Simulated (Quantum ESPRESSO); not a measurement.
# Calculated records

```
! title: KF (Carobbiite): zone-centre phonons
! method: DFT LDA, scalar-relativistic, plane waves, JTH PAW pseudopotentials
! program: Quantum ESPRESSO 7.5
! settings of one run: cutoff 60 Ry, 8×8×8 k-mesh, fixed occupations, response threshold 1.00e-18, field response on, q point (0, 0, 0)
! notes: These are harmonic frequencies at zero temperature: anharmonic shifts and linewidths and thermal expansion are left out.
! space group after relaxation: Fm-3m
! volume per atom: 17.3 Å³
! gap on the k-mesh: 6.31 eV
! highest optical zone-centre mode (no LO-TO term): 211.7 cm⁻¹
! highest mode moved by the LO-TO term: 338.5 cm⁻¹
! mean high-frequency dielectric constant: 2.09
! largest Born charge in size (third of the trace): 1.15 e
! mean static dielectric constant: 5.34
! imaginary optical modes at the zone centre (no q mesh in this session): none
CELL_PARAMETERS angstrom
-2.58747 0.00000 2.58747
0.00000 2.58747 2.58747
-2.58747 2.58747 0.00000
ATOMIC_POSITIONS crystal
K 0.00000 0.00000 0.00000
F 0.50000 0.50000 0.50000
```

Measured cost of this study's runs, whether or not they are used above (LDA, KF, 2 atoms), on shared hosts:

| program | run | k-mesh | cutoff | hardware | runs | wall time |
| --- | --- | --- | --- | --- | --- | --- |
| Quantum ESPRESSO's pw.x | SCF | 6×6×6 | 60 Ry | 4 MPI ranks of Arm Neoverse V2 | 1 | 3 s |
| Quantum ESPRESSO's pw.x | cell relaxation | 8×8×8 | 72 Ry | 4 MPI ranks of Arm Neoverse V2 | 1 | 57 s |
| Quantum ESPRESSO's pw.x | SCF | 8×8×8 | 60 Ry | 4 MPI ranks of Arm Neoverse V2 | 5 | 6.1 to 7.3 s each |
| Quantum ESPRESSO's ph.x | phonons by linear response | 8×8×8 | 60 Ry | 4 MPI ranks of Arm Neoverse V2 | 5 | 61 to 64 s each |
| Quantum ESPRESSO's dynmat.x | zone-centre modes, IR and Raman | 8×8×8 | 60 Ry | 1 thread of Arm Neoverse V2 | 2 | 0.47 to 0.48 s each |

Each time is that of one step. Some steps read the files of earlier runs, which need not all be listed here.

[Host names and launcher messages were left out of these logs when they were recorded.]

[Logs are printed without paths, hosts, clocks, repeated set-up lines and the standing remarks that a program may print on its own settings, such as how far it seeks lower states.]

[Hosts, paths, dates, database ids (printed as entryN), source tags and the programs' standing remarks are cut or masked in the printed files.]
